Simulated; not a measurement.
# Lattice dynamics of NbC (Niobocarbide, Fm-3m)

Task: relax NbC (Niobocarbide, Fm-3m), then find its harmonic phonons.

Calculated with an electronic-structure code; DFT PBEsol, scalar-relativistic, plane waves, PAW.

### 1. Starting point

It takes space group Fm-3m (No. 225, cubic). The conventional cell has a = 4.469 Å, b = 4.469 Å, c = 4.469 Å, α = 90.00°, β = 90.00°, γ = 90.00°. Nb has 6 C at 2.23 Å nearest. Nearest to C lie 6 Nb at 2.23 Å. Farther neighbours are not listed.

### 2. Bringing the structure to rest

Harmonic phonons are second derivatives at a point where the forces vanish, and they are wanted at zero stress, so atoms and cell are relaxed first.

Contents of input.yaml:

```yaml
crystal:
  lattice:
    - [0.0, 2.23455, 2.23455]
    - [2.23455, 0.0, 2.23455]
    - [2.23455, 2.23455, 0.0]
  atoms:
    - { symbol: Nb, position: [0.0, 0.0, 0.0] }
    - { symbol: C, position: [0.5, 0.5, 0.5] }
kpoints:
  mp_grid: { grid: [14, 14, 14] }
hamiltonian:
  xc: pbesol
scf:
  occupations: { method: gaussian, width: 0.1 }
output:
  forces: true
  stress: true
  eigenvalues: true
  write_density: true
  write_potential: true
  elf: true
  volumetric_format: npy
relax:
  adjacent_minimum: "off"
  f_tol: 0.005
  max_steps: 80
  cell: { stress_tol: 0.05 }
```

Started as:

```
dft run input.yaml --threads 4 --pin off --max-ram 7168MiB --backend cpu --events-out ev --progress --plain --runs-dir out
```

Numbers of over 12 decimals in the logs are rounded to 6 here.

The log of the run:

```text
Engine: dft, aarch64-unknown-linux-gnu
Pseudopotentials: kind: paw
Pseudopotential: Nb, paw, valence charge 13, recommended cutoff 420 eV (normal), Nb.paw
Pseudopotential: C, paw, valence charge 4, recommended cutoff 420 eV (normal), C.paw
Functional definition: PBEsol
  exchange = pbesol_x
  correlation = pbesol_c
Crystal: 2 atoms, lattice volume = 22.315 Å³
Basis set: ecut = 420 eV, 411 PW (Γ), exchange–correlation on 48×48×48 points (8 copies of the dense FFT grid, shifted against one another)
Bands: 13, of which v1, the nominal top of the filled ones, is band 9 counted from 1 (8 counted from 0)
Symmetry: 48 space group operations
Space group: Fm-3m (ITA 225), of the structure as read, at distance tolerance 2.8e-5 Å
k-points: 104 of 2744
Non-local potential: Nb, projectors of the file, l = 0: 3, l = 1: 2, l = 2: 2, l = 3: 1
Non-local potential: C, projectors of the file, l = 0: 2, l = 1: 2, l = 2: 1
PAW form: soft (Blöchl's): semilocal exchange-correlation on the pseudo side does not see the compensation charge
PAW frozen core: Nb, regenerated for the run's functional, and the local potential with it (the file was generated under x = pbe(κ = 0.804, μ = 0.219515), c = pbe(β = 0.066725))
PAW frozen core: C, regenerated for the run's functional, and the local potential with it (the file was generated under x = pbe(κ = 0.804, μ = 0.219515), c = pbe(β = 0.066725))
PAW one-centre angular grid: Nb, 590 points (default); XC on 64 Gauss nodes
PAW one-centre angular grid: C, 110 points (default); XC on 64 Gauss nodes
Initial density: superposition of atomic densities (neutral atoms: chi_scale 0, normalization atom), corrected by the library's trained network
Initial wavefunctions: pseudopotential atomic-orbital guess
Functional: x = pbesol(κ = 0.804, μ = 0.123457), c = pbesol(β = 0.046)
SCF iter   1: F=—  HF=-4743.386555 eV  |F-HF|=—  |Δ(HF+E_count)|=         —  Δρ=5.62e-3  dr2=6.81e-3  ethr=1.77e-3  ⟨swp⟩=5.0  Hψ=6897  notcnv=0
preconditioner: auto → none  [metal: Δε(μ)=0.103 eV  Ē_g=9.392 eV  σ=0.100 eV  W_gap=0.47  n_scr=8 (ndim 8)  ℏωp=23.6 eV  f_vac=0.000  D(μ)=0.77/eV (n_scr^D=8)  sad-step TF]
SCF iter   2: F=—  HF=-4743.385376 eV  |F-HF|=—  |Δ(HF+E_count)|=   1.18e-3  Δρ=3.44e-3  dr2=2.75e-3  ethr=4.00e-5  ⟨swp⟩=1.2  Hψ=2250  notcnv=0
SCF iter   3: F=—  HF=-4743.384738 eV  |F-HF|=—  |Δ(HF+E_count)|=   6.38e-4  Δρ=4.09e-4  dr2=2.20e-5  ethr=1.62e-5  ⟨swp⟩=2.0  Hψ=1655  notcnv=0
SCF iter   4: F=—  HF=-4743.384729 eV  |F-HF|=—  |Δ(HF+E_count)|=   8.98e-6  Δρ=9.03e-5  dr2=1.16e-6  ethr=1.29e-7  ⟨swp⟩=2.0  Hψ=2211  notcnv=0
iter 5 did not close the SCF: its close was put off for the readings that it lacked (scf_convergence_deferred on its scf_iter line)
SCF iter   5: F=-4743.384729 eV  HF=-4743.384729 eV  |F-HF|=2.67e-8  |Δ(HF+E_count)|=   6.43e-8  Δρ=1.58e-5  dr2=3.82e-8  ethr=6.80e-9  ⟨swp⟩=2.5  Hψ=2012  notcnv=0
SCF iter   6: F=-4743.384729 eV  HF=-4743.384729 eV  |F-HF|=1.23e-10  |Δ(HF+E_count)|=   1.47e-8  Δρ=1.93e-6  dr2=2.94e-10  ethr=2.25e-10  ⟨swp⟩=5.9  Hψ=7405  notcnv=0
SCF 1 converged in 6 iterations: F = -4743.384729 eV  dr2 = 2.94e-10
  greatest PAW one-centre occupation: 0.998 electrons in one spin orbital (limit 2), on the Nb atom at site 0 (counted from 0), in its partial waves of l = 0
relax step   1: F+E_penalty+E_count = -4743.38472888 eV  Δ(F+E_penalty+E_count) = +0.000e0 eV  max|allowed force component| = 4.635e-30 eV/Å  Δτ_max = 0.0000 Å  P = -4.031 GPa  Ω = 22.315 Å³  (6 SCF iters, dr2 threshold 1.00e-7 eV, accepted)
Crystal: 2 atoms, lattice volume = 21.881 Å³
Initial density: handed on by an earlier stage of this run
Initial wavefunctions: those handed on with the density
iter 1 solved again at ethr=3.93e-5 eV; its pass at ethr=3.10e-3 eV (dr2=6.68e-3 eV) is discarded
SCF iter   1: F=—  HF=-4743.389433 eV  |F-HF|=—  |Δ(HF+E_count)|=         —  Δρ=4.82e-3  dr2=6.35e-3  ethr=3.93e-5  ⟨swp⟩=1.0  Hψ=7713  notcnv=0
preconditioner: auto → none  [metal: Δε(μ)=0.090 eV  Ē_g=9.582 eV  σ=0.100 eV  W_gap=0.41  n_scr=8 (ndim 8)  ℏωp=23.8 eV  f_vac=0.000  D(μ)=0.78/eV (n_scr^D=8)]
SCF iter   2: F=—  HF=-4743.388203 eV  |F-HF|=—  |Δ(HF+E_count)|=   1.23e-3  Δρ=1.89e-3  dr2=1.03e-3  ethr=3.74e-5  ⟨swp⟩=1.3  Hψ=1412  notcnv=0
SCF iter   3: F=—  HF=-4743.387964 eV  |F-HF|=—  |Δ(HF+E_count)|=   2.40e-4  Δρ=2.57e-4  dr2=1.26e-5  ethr=6.07e-6  ⟨swp⟩=1.7  Hψ=1603  notcnv=0
SCF iter   4: F=—  HF=-4743.387961 eV  |F-HF|=—  |Δ(HF+E_count)|=   2.39e-6  Δρ=3.81e-5  dr2=1.52e-7  ethr=7.42e-8  ⟨swp⟩=2.1  Hψ=1689  notcnv=0
iter 5 did not close the SCF: its close was put off for the readings that it lacked (scf_convergence_deferred on its scf_iter line)
SCF iter   5: F=-4743.387961 eV  HF=-4743.387961 eV  |F-HF|=6.08e-10  |Δ(HF+E_count)|=   4.64e-8  Δρ=5.47e-6  dr2=2.57e-9  ethr=8.92e-10  ⟨swp⟩=2.5  Hψ=2147  notcnv=0
SCF iter   6: F=-4743.387961 eV  HF=-4743.387961 eV  |F-HF|=1.52e-10  |Δ(HF+E_count)|=  5.39e-10  Δρ=8.35e-7  dr2=1.86e-10  ethr=1.51e-11  ⟨swp⟩=4.6  Hψ=6365  notcnv=0
SCF 2 converged in 6 iterations: F = -4743.387961 eV  dr2 = 1.86e-10
relax step   2: F+E_penalty+E_count = -4743.38796131 eV  Δ(F+E_penalty+E_count) = -3.232e-3 eV  max|allowed force component| = 1.578e-30 eV/Å  Δτ_max = 0.0000 Å  P = +2.208 GPa  Ω = 21.881 Å³  energy of the carried Pulay correction = +6.227e-4 eV  (6 SCF iters, dr2 threshold 2.00e-7 eV, accepted)
Crystal: 2 atoms, lattice volume = 22.033 Å³
iter 1 solved again at ethr=4.95e-6 eV; its pass at ethr=3.10e-3 eV (dr2=8.42e-4 eV) is discarded
SCF iter   1: F=—  HF=-4743.388947 eV  |F-HF|=—  |Δ(HF+E_count)|=         —  Δρ=1.71e-3  dr2=8.09e-4  ethr=4.95e-6  ⟨swp⟩=1.0  Hψ=7345  notcnv=0
preconditioner: auto → none  [metal: Δε(μ)=0.107 eV  Ē_g=9.499 eV  σ=0.100 eV  W_gap=0.49  n_scr=8 (ndim 8)  ℏωp=23.7 eV  f_vac=0.000  D(μ)=0.77/eV (n_scr^D=8)]
SCF iter   2: F=—  HF=-4743.388790 eV  |F-HF|=—  |Δ(HF+E_count)|=   1.57e-4  Δρ=6.70e-4  dr2=1.32e-4  ethr=4.76e-6  ⟨swp⟩=1.3  Hψ=1414  notcnv=0
SCF iter   3: F=—  HF=-4743.388760 eV  |F-HF|=—  |Δ(HF+E_count)|=   2.97e-5  Δρ=9.01e-5  dr2=1.54e-6  ethr=7.74e-7  ⟨swp⟩=1.8  Hψ=1619  notcnv=0
iter 4 did not close the SCF: its close was put off for the readings that it lacked (scf_convergence_deferred on its scf_iter line)
SCF iter   4: F=-4743.388760 eV  HF=-4743.388760 eV  |F-HF|=3.43e-10  |Δ(HF+E_count)|=   2.49e-7  Δρ=1.36e-5  dr2=1.87e-8  ethr=9.03e-9  ⟨swp⟩=2.2  Hψ=1737  notcnv=0
iter 5 did not close the SCF: its close was put off for the readings that it lacked (scf_convergence_deferred on its scf_iter line)
SCF iter   5: F=-4743.388760 eV  HF=-4743.388760 eV  |F-HF|=3.64e-12  |Δ(HF+E_count)|=   5.96e-9  Δρ=1.80e-6  dr2=2.30e-10  ethr=1.10e-10  ⟨swp⟩=2.4  Hψ=2095  notcnv=0
SCF iter   6: F=-4743.388760 eV  HF=-4743.388760 eV  |F-HF|=1.27e-11  |Δ(HF+E_count)|=  8.37e-11  Δρ=2.38e-7  dr2=1.48e-11  ethr=1.35e-12  ⟨swp⟩=4.0  Hψ=5866  notcnv=0
SCF 3 converged in 6 iterations: F = -4743.388760 eV  dr2 = 1.48e-11
relax step   3: F+E_penalty+E_count = -4743.38876025 eV  Δ(F+E_penalty+E_count) = -7.989e-4 eV  max|allowed force component| = 2.925e-30 eV/Å  Δτ_max = 0.0000 Å  P = -0.044 GPa  Ω = 22.033 Å³  energy of the carried Pulay correction = +4.037e-4 eV  (6 SCF iters, dr2 threshold 2.00e-7 eV, accepted)
[...]
relax step   4: F+E_penalty+E_count = -4743.38838314 eV  Δ(F+E_penalty+E_count) = +3.771e-4 eV  max|allowed force component| = 1.972e-30 eV/Å  Δτ_max = 0.0000 Å  P = -0.065 GPa  Ω = 22.033 Å³  stress off target by 6.50e-2 GPa  SCF on the basis re-selected at this cell (its energy is not comparable with the rows above)  (8 SCF iters)
[...]
relax step   5: F+E_penalty+E_count = -4743.38839045 eV  Δ(F+E_penalty+E_count) = -7.307e-6 eV  max|allowed force component| = 2.432e-30 eV/Å  Δτ_max = 0.0000 Å  P = -0.001 GPa  Ω = 22.029 Å³  energy of the carried Pulay correction = +6.402e-6 eV  (7 SCF iters, accepted)
iter 1 solved again at ethr=3.04e-8 eV; its pass at ethr=3.10e-3 eV (dr2=5.16e-6 eV) is discarded
SCF iter   1: F=—  HF=-4743.388391 eV  |F-HF|=—  |Δ(HF+E_count)|=         —  Δρ=6.16e-7  dr2=1.07e-10  ethr=3.04e-8  ⟨swp⟩=3.1  Hψ=10847  notcnv=0
eigensolver tolerance schedule: the retry pair's looser diagonalisation over-reported the residual by 48414.94 of it (diagonalisation noise at 0.90 of the residual, at the tolerance the schedule requests for it); recorded, not acted on — ethr = c·dr2/N_el stays at c = 1.0e-1
preconditioner: auto → none  [metal: Δε(μ)=0.109 eV  Ē_g=9.507 eV  σ=0.100 eV  W_gap=0.50  n_scr=8 (ndim 8)  ℏωp=23.7 eV  f_vac=0.000  D(μ)=0.77/eV (n_scr^D=8)]
SCF iter   2: F=—  HF=-4743.388390 eV  |F-HF|=—  |Δ(HF+E_count)|=   7.03e-8  Δρ=3.86e-7  dr2=4.02e-11  ethr=1.00e-12  ⟨swp⟩=2.9  Hψ=2858  notcnv=0
iter 3 did not close the SCF: its close was put off for the readings that it lacked (scf_convergence_deferred on its scf_iter line)
SCF iter   3: F=-4743.388390 eV  HF=-4743.388390 eV  |F-HF|=1.55e-11  |Δ(HF+E_count)|=  4.55e-12  Δρ=2.29e-7  dr2=1.44e-11  ethr=1.00e-12  ⟨swp⟩=1.0  Hψ=1352  notcnv=0
iter 4 did not close the SCF: its close was put off for the readings that it lacked (scf_convergence_deferred on its scf_iter line)
SCF iter   4: F=-4743.388390 eV  HF=-4743.388390 eV  |F-HF|=4.55e-12  |Δ(HF+E_count)|=  5.46e-12  Δρ=1.30e-7  dr2=4.73e-12  ethr=1.00e-12  ⟨swp⟩=1.0  Hψ=1352  notcnv=0
iter 5 did not close the SCF: its close was put off for the readings that it lacked (scf_convergence_deferred on its scf_iter line)
SCF iter   5: F=-4743.388390 eV  HF=-4743.388390 eV  |F-HF|=3.64e-12  |Δ(HF+E_count)|=  9.09e-13  Δρ=1.05e-7  dr2=3.09e-12  ethr=1.00e-12  ⟨swp⟩=1.0  Hψ=1352  notcnv=0
iter 6 did not close the SCF: its close was put off for the readings that it lacked (scf_convergence_deferred on its scf_iter line)
SCF iter   6: F=-4743.388390 eV  HF=-4743.388390 eV  |F-HF|=2.73e-12  |Δ(HF+E_count)|=  1.82e-12  Δρ=4.11e-8  dr2=4.76e-13  ethr=1.00e-12  ⟨swp⟩=1.0  Hψ=1352  notcnv=0
SCF iter   7: F=-4743.388390 eV  HF=-4743.388390 eV  |F-HF|=1.82e-12  |Δ(HF+E_count)|=  3.64e-12  Δρ=2.88e-8  dr2=2.33e-13  ethr=1.00e-12  ⟨swp⟩=2.2  Hψ=4057  notcnv=0
SCF 6 converged in 7 iterations: F = -4743.388390 eV  dr2 = 2.33e-13
relax step   6: F+E_penalty+E_count = -4743.38839045 eV  Δ(F+E_penalty+E_count) = -1.819e-12 eV  max|allowed force component| = 2.367e-30 eV/Å  Δτ_max = 0.0000 Å  P = -0.001 GPa  Ω = 22.029 Å³  stress off target by 9.84e-4 GPa  SCF on the basis re-selected at this cell (its energy is not comparable with the rows above)  (7 SCF iters)
basis re-selected at this cell: Δ(F+E_penalty+E_count) = -1.819e-12 eV, ΔP = -0.000 GPa vs the last step (what re-selecting the basis moved, of the pressure what is left beyond the Pulay correction that the steps carried, after the strain that the cell walked since its last selection, with what the two solves' SCF thresholds leave and, on support functions, any second-order correction that the steps lacked; it is no  [...]
SCF converged after 7 iterations
Free energy (F): -4743.388390 eV
Harris-Foulkes:  -4743.388390 eV  (|F-HF|=1.82e-12)
Internal energy: -4743.384517 eV  (E = F + TS)
E sigma→0 (E₀):  -4743.386454 eV
Entropy (-TS):   -0.003873 eV (-1.937 meV/atom)
Fermi energy:    19.017903 eV
--- Per-component energies (eV) ---
  E_band       = -29.608998
  E_kinetic    = 485.134423
  E_local      = -693.330840  (includes V_loc(G=0)·N_el)
  E_nonlocal   = 145.648356
  E_hartree    = 210.532547
  E_xc         = -223.977689
  E_vxc        = -274.216941  (∫ρ·V_xc dr)
  E_paw        = -3111.861243  (= ΣΔE_a)
  E_vpaw       = -113.909105  (= ΣTr[D̂ρ^β])
  E_aug_tail   = 0.000011  (compensation charges beyond the density's cutoff)
  E_ewald      = -1555.739892
  E_core_change = 0.209809  (= ΣΔE_core)
  E_smearing   = -0.003873  (= −TS)
  E_closure    = 0.000000  (closes the sum)
  Σ components = -4743.388390   (vs F -4743.388390, Δ=0.00e0)
--- Forces (eV/Å), atoms counted from 1 ---
  atom   1  Nb    -0.00000000     0.00000000    -0.00000000
  atom   2  C      0.00000000    -0.00000000    -0.00000000
  max |Σ_I F_I| component: 4.67e-30 eV/Å
--- Stress (GPa, compression-positive) ---
       -0.000984      -0.000000      -0.000000
       -0.000000      -0.000984      -0.000000
       -0.000000      -0.000000      -0.000984
  P = ⅓ Tr σ = -0.0010 GPa (-0.010 kbar)
--- Band table (eV; the first three rows and the last of 104) ---
  k-point 0: bands = [... 5 lower, 17.6004, 17.6004, 17.6004, 18.7322, 18.7322, 18.7322, 19.3165, 19.3165]
  k-point 1: bands = [... 5 lower, 17.0221, 17.3523, 17.3523, 18.1018, 18.1018, 19.0564, 20.4567, 20.4567]
  k-point 2: bands = [... 5 lower, 15.9617, 16.3942, 16.3942, 18.3047, 18.3047, 19.4807, 21.9780, 21.9780]
  k-point 103: bands = [... 5 lower, 14.3853, 14.4739, 14.6040, 19.9576, 21.0391, 22.2906, 23.9874, 24.7465]
--- Relaxed structure (4 steps of the walk, 4 accepted, 2 SCFs on fresh bases) ---
  F+E_penalty+E_count = -4743.38839045 eV   max|allowed force component| = 2.367e-30 eV/Å   (the final SCF, on the basis selected at the relaxed cell)
  cell:  # Å, volume = 22.0285 Å³
    - [0, 2.224941, 2.224941]
    - [2.224941, 0, 2.224941]
    - [2.224941, 2.224941, 0]
  atoms:
    - { symbol: Nb, position: [0, 0, 0] }
    - { symbol: C, position: [0.5, 0.5, 0.5] }
```

Wall time 3.2 s (4 threads of Arm Neoverse V2, shared host); peak memory 0.33 GiB.

The steps of the relaxation:

```csv
step,energy less that of the first step (eV),largest force component (eV/Å),pressure (GPa),volume (Å³)
1,0.0000,0.0000,-4.03,22.32
2,-0.0032,0.0000,2.21,21.88
3,-0.0040,0.0000,-0.04,22.03
4*,-0.0037,0.0000,-0.07,22.03
5,-0.0037,0.0000,0.00,22.03
6*,-0.0037,0.0000,0.00,22.03
```

Relaxation steps marked * repeat the geometry before them on a plane-wave basis chosen anew for their cell, so energy and pressure can jump there.

Forces are held to the 48 operations that the run works with; a distortion that breaks them can't arise in this run.

```csv
"conventional cell, symmetrised",before,after,change
a (Å),4.469,4.450,-0.4 %
b (Å),4.469,4.450,-0.4 %
c (Å),4.469,4.450,-0.4 %
volume (Å³/atom),11.16,11.01,-1.3 %
```

The relaxed structure:

```xyz
2
Lattice="0.0000 2.2249 2.2249 2.2249 0.0000 2.2249 2.2249 2.2249 0.0000" Properties=species:S:1:pos:R:3 pbc="T T T"
Nb    0.0000    0.0000    0.0000
C     2.2249    2.2249    2.2249
```

This step gave:

* pressure: -9.84e-4 GPa
* volume per atom: 11.01 Å³
* gap on the k-mesh: 0 eV

Valence density in the ac plane of the conventional cell at fractional y = 0.000, with atoms of Nb and C within 0.2 Å of it. It is the smooth field of the valence electrons, not physical close to the nuclei.

Ten even steps from '0' (0.2 e/Å³) to '9' (5.0 e/Å³), each cell a mean:
```
98300123210169
74100112100036
11000000000001
00000000000000
10000134200001
22001489720012
32101799940023
32101699830012
21000367410011
00000011100000
00000000000000
42000011000013
97200122200148
99400233210179
```
Columns run along a (4.4 Å), rows up along c (4.4 Å), edges of the conventional cell, whose origin can differ from the input's. Atoms in or near the plane, at fractional coordinates: Nb at (0.00, 0.00), Nb at (0.50, 0.50), C at (0.50, 0.00), C at (0.00, 0.50).

ELF in the ac plane of the conventional cell at fractional y = 0.000, with atoms of Nb and C within 0.2 Å of it. It is the smooth field of the valence electrons, not physical close to the nuclei.

Ten even steps from '_' (0.13) to '@' (0.76), each cell a mean:
```
++@@##::**@@==::##@@--==@@**
@@%%==..**@@@@@@@@%%--::##@@
==--__..==****##**++::__::==
------::....::::::....::----
@@@@##--__==####**::..++%%@@
**%%@@----%%@@%%@@**::**@@##
__**@@--==@@++::%%##::##@@::
::##@@--==@@**++@@##::**@@==
@@@@%%--::##@@@@%%==..**@@@@
##**++::__::====--__..==****
::::....::----------::....::
##**::..++%%@@@@@@##--__==##
%%@@**::**@@##**%%@@----%%@@
::%%##::##@@::__**@@--==@@++
```
Columns run along a (4.4 Å), rows up along c (4.4 Å), edges of the conventional cell, whose origin can differ from the input's. Atoms in or near the plane, at fractional coordinates: Nb at (0.00, 0.00), Nb at (0.50, 0.50), C at (0.50, 0.00), C at (0.00, 0.50).

Electrostatic potential energy in the ac plane of the conventional cell at fractional y = 0.000, with atoms of Nb and C within 0.2 Å of it. With pseudopotentials it is smooth inside the atoms' cores, unlike the true potential.

Ten even steps from '0' (-68 eV) to '9' (18 eV), each cell a mean:
```
01589721589730
24799976899853
77999999999987
99999988899999
89999755689998
46997411268985
04897200158961
15897300158972
68998532479997
99999877799999
88999999999998
56899988999975
12689854699741
01589610489720
```
Columns run along a (4.4 Å; values clipped at the 3rd and 97th percentile), rows up along c (4.4 Å), edges of the conventional cell, whose origin can differ from the input's. Atoms in or near the plane, at fractional coordinates: Nb at (0.00, 0.00), Nb at (0.50, 0.50), C at (0.50, 0.00), C at (0.00, 0.50).

In this step the volume went from 11.16 to 11.01 Å³/atom.

(Continued in part 2 of 3.)

[Logs are printed without paths, hosts, clocks, repeated set-up lines and the standing remarks that a program may print on its own settings, such as how far it seeks lower states.]

[Hosts, paths, dates, database ids (printed as entryN), source tags and the programs' standing remarks are cut or masked in the printed files.]
